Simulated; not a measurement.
# O_i (6-fold void) in ZrO2 (P2_1/c): charge-transition levels and formation energies, part 2 of 2

Wanted: the transition levels of a self-interstitial in ZrO2 (P2_1/c), from a cell of 96 host atoms with 1 O put in.

Place-levels on r2SCAN runs: charge-transition levels and formation energies with image-charge correction and potential alignment at the atomic sites; PAW set soft_1.

So far. Step 3 (Levels against the band edges, r2SCAN): Under r2SCAN the gap is 4.16 eV, (+1/0) 0.36, (0/−1) 2.00, (−1/−2) 1.24 eV; the steps are inverted, so the lowest state changes at (0/−2) 1.62 eV.

## Step 3: Levels against the band edges, r2SCAN (continued)

Limit set by the element alone; other compounds of these elements are not counted. Chemical potentials from the elements' reference states: Zr 0.00 eV, O -5.61 eV. Formation energy by charge state (Zr-rich; gap 4.16 eV):

| charge | at valence top (eV) | at conduction bottom (eV) | correction included (eV) |
| --- | --- | --- | --- |
| +1 | 6.71 | 10.87 | 0.17 |
| 0 | 7.07 | 7.07 | 0.00 |
| −1 | 9.07 | 4.91 | -0.01 |
| −2 | 10.31 | 1.99 | 0.10 |

```csv
Fermi level (eV),lowest formation energy (eV)
0.00,6.71
0.38,7.07
0.76,7.07
1.13,7.07
1.51,7.07
1.89,6.53
2.27,5.77
2.65,5.01
3.03,4.26
3.40,3.50
3.78,2.74
4.16,1.99
```

## Step 4: Effect of the sampling

The relaxations' own energies give the levels at their sampling, for comparison.

File levels.relax_mesh.yaml:

```yaml
host:
  run: host.relax.run
states: [qm2.relax.run, qm2_M2.relax.run, qm1_M1.relax.run, q0.relax.run, q0_M2.relax.run, qp1_M1.relax.run]
chemical_potentials:
  O:
    energy: -565.989614
    dataset: <sha256 of the dataset>
```

Started as:

```console
dft place-levels levels.relax_mesh.yaml -- --threads 6 --pin off --max-ram 37683MiB
```

Numbers of over 12 decimals in the logs are rounded to 6 here.

The program printed:

```text
(+1/0) 0.357 eV above the valence edge, 3.801 eV under the conduction edge
[...]
formation energy of charge +1: +1.096 eV with the Fermi level at the valence edge
formation energy of charge 0: +1.453 eV with the Fermi level at the valence edge
formation energy of charge -1: +3.458 eV with the Fermi level at the valence edge
formation energy of charge -2: +4.692 eV with the Fermi level at the valence edge
  edges by r2scan, gap 4.159 eV; the host is sampled to repeats of 14.68 Å
[... the lines on each state left out ...]
```

Wall time 0.22 s (6 threads of AMD EPYC 7R13 (Zen 3), shared host).

Levels between neighbouring charges, in eV above the valence top:

|  | gap (eV) | (+1/0) | (0/−1) | (−1/−2) |
| --- | --- | --- | --- | --- |
| one point at (¼, ¼, ¼) | 4.16 | 0.36 | 2.00 | 1.23 |
| a 2×2×2 shifted mesh | 4.16 | 0.36 | 2.00 | 1.24 |

Going from one point at (¼, ¼, ¼) to a 2×2×2 shifted mesh moves the levels that carry no band-filling term by up to 0.00 eV and formation energies against the elements by up to 0.00 eV.

## Step 5: place-levels, PBEsol

PBEsol on the same structure is run to see how far the result rests on the functional, though not on the errors that semilocal functionals share; the sampling changes too, to one point at (¼, ¼, ¼), so differences hold both changes.

File qm2.pbesol/input.yaml:

```yaml
crystal:
  checkpoint: "../qm2.relax.run"
  host: checkpoint
total_charge: -2
basis:
  ecutwfc: 420
  xc_grid: 2
hamiltonian:
  xc: pbesol
  pseudopotentials: { kind: paw, paw: { folder: soft_1 }, xc_functional: pbe }
kpoints:
  mp_grid: { grid: [1, 1, 1], shift: [0.25, 0.25, 0.25] }
scf:
  occupations: { method: fermi_dirac, width: 0.01 }
  max_iter: 80
output:
  forces: true
  eigenvalues: true
  charged_corrections:
    epsilon: [[5.41, 0.0, 0.17], [0.0, 5.46, 0.0], [0.17, 0.0, 5.06]]
    static_epsilon: [[24.57, 0.0, 1.56], [0.0, 22.75, 0.0], [1.56, 0.0, 17.9]]
    defect_position: [0.435378, 0.017799, 0.233722]
checkpoint:
  write: "../qm2.pbesol.run"
  compress: false
  write_wavefunctions: false
  write_every: 100000
```

The job ended after 2.7 s (1 × NVIDIA H100 80GB HBM3 with 6 threads; peak memory 1.2 GiB; 3.8 s of CPU time).

File levels.pbesol.yaml:

```yaml
host:
  run: host.pbesol.run
states: [qm2.pbesol.run, qm2_M2.pbesol.run, qm1_M1.pbesol.run, q0.pbesol.run, q0_M2.pbesol.run, qp1_M1.pbesol.run]
geometry_from:
  qm2.pbesol.run: qm2.relax.run
  qm2_M2.pbesol.run: qm2_M2.relax.run
  qm1_M1.pbesol.run: qm1_M1.relax.run
  q0.pbesol.run: q0.relax.run
  q0_M2.pbesol.run: q0_M2.relax.run
  qp1_M1.pbesol.run: qp1_M1.relax.run
  host.pbesol.run: host.relax.run
chemical_potentials:
  O:
    energy: -558.291301
    dataset: <sha256 of the dataset>
```

Started as:

```console
dft place-levels levels.pbesol.yaml -- --threads 6 --pin off --max-ram 37683MiB
```

The program printed:

```text
(+1/0) 0.247 eV above the valence edge, 3.349 eV under the conduction edge
[...]
formation energy of charge +1: +0.966 eV with the Fermi level at the valence edge
formation energy of charge 0: +1.213 eV with the Fermi level at the valence edge
formation energy of charge -1: +3.099 eV with the Fermi level at the valence edge
formation energy of charge -2: +4.079 eV with the Fermi level at the valence edge
  edges by pbesol, gap 3.595 eV; the host is sampled to repeats of 14.68 Å
[... the lines on each state left out ...]
```

The job ended after 0.38 s (6 threads).

Under PBEsol the gap is 3.60 eV, (+1/0) 0.25, (0/−1) 1.89, (−1/−2) 0.98 eV; the steps are inverted, so the lowest state changes at (0/−2) 1.43 eV.

## Step 6: Side by side

Levels between neighbouring charges, in eV above each run's own valence top:

|  | gap (eV) | (+1/0) | (0/−1) | (−1/−2) | GPU time a state at this stage (restarts are quicker than cold starts) |
| --- | --- | --- | --- | --- | --- |
| r2SCAN, 2×2×2 shifted mesh | 4.16 | 0.36 | 2.00 | 1.24 | 24 s |
| PBEsol on r2SCAN structures, (¼, ¼, ¼) | 3.60 | 0.25 | 1.89 | 0.98 | 5 s |

## Step 7: Summary of results

| Quantity | Value |
| --- | --- |
| gap of the host | 4.16 eV (r2SCAN) |
| level (plus 1/0) | 0.36 eV above the valence top |
| level (0/minus 1) | 2.00 eV above the valence top, not a change between lowest states |
| level (minus 1/minus 2) | 1.24 eV above the valence top, not a change between lowest states |
| level (0/minus 2) | 1.62 eV above the valence top |
| lowest of the charges placed, just above the valence top (0.02 eV) | +1 |
| lowest of the charges placed, just below the conduction bottom (0.02 eV) | −2 |
| lowest formation energy at mid-gap of the charges run, O-rich | 0.53 eV |
| lowest formation energy at mid-gap of the charges run, Zr-rich | 6.15 eV |

What this shows: Of the charges placed (−2, −1, 0 and +1), the lowest changes at 0.36 eV (+1/0) and 1.62 eV (0/−2) above the valence top, in a gap of 4.16 eV. (0/−2) passes over charge −1, which lies 0.38 eV above the two there; a lower structure or spin state of it, if missed, would change that. Charges above +1 and below −2 were not placed, so these runs say nothing of levels that involve them. States placed: +1 at 1 μB; 0 at 0 μB and 2 μB; −1 at 1 μB; −2 at 0 μB and 2 μB. Other spin states or structures, where not listed, weren't placed. At charge 0 the atom put in ends up to 1.3 Å from its starting place, so the name tells the start alone and the levels can join different sites. Going from one point at (¼, ¼, ¼) to a 2×2×2 shifted mesh moves the levels that carry no band-filling term by up to 0.00 eV and formation energies against the elements by up to 0.00 eV. The program doubts the alignment of potentials for at least one state, a sign that the cell is small. What this leaves open: r2SCAN makes the gap too small and tends to spread out bound carriers; where a gas molecule sets a chemical potential or the host's formation energy, its binding is uncorrected.

[Logs are printed without paths, hosts, clocks, repeated set-up lines and the standing remarks that a program may print on its own settings, such as how far it seeks lower states.]

[Hosts, paths, dates, database ids (printed as entryN), source tags and the programs' standing remarks are cut or masked in the printed files.]

[Where a table of states has a column of steps, it counts the stored structures, which are thinned; the runs took as many ionic steps or more.]

[A defect's name tells the site on which it was built; relaxed atoms can leave that site.]

[For some hosts the program warned that the k-mesh of the response run may be too coarse for force constants and the static dielectric constant; such warnings are not shown here.]
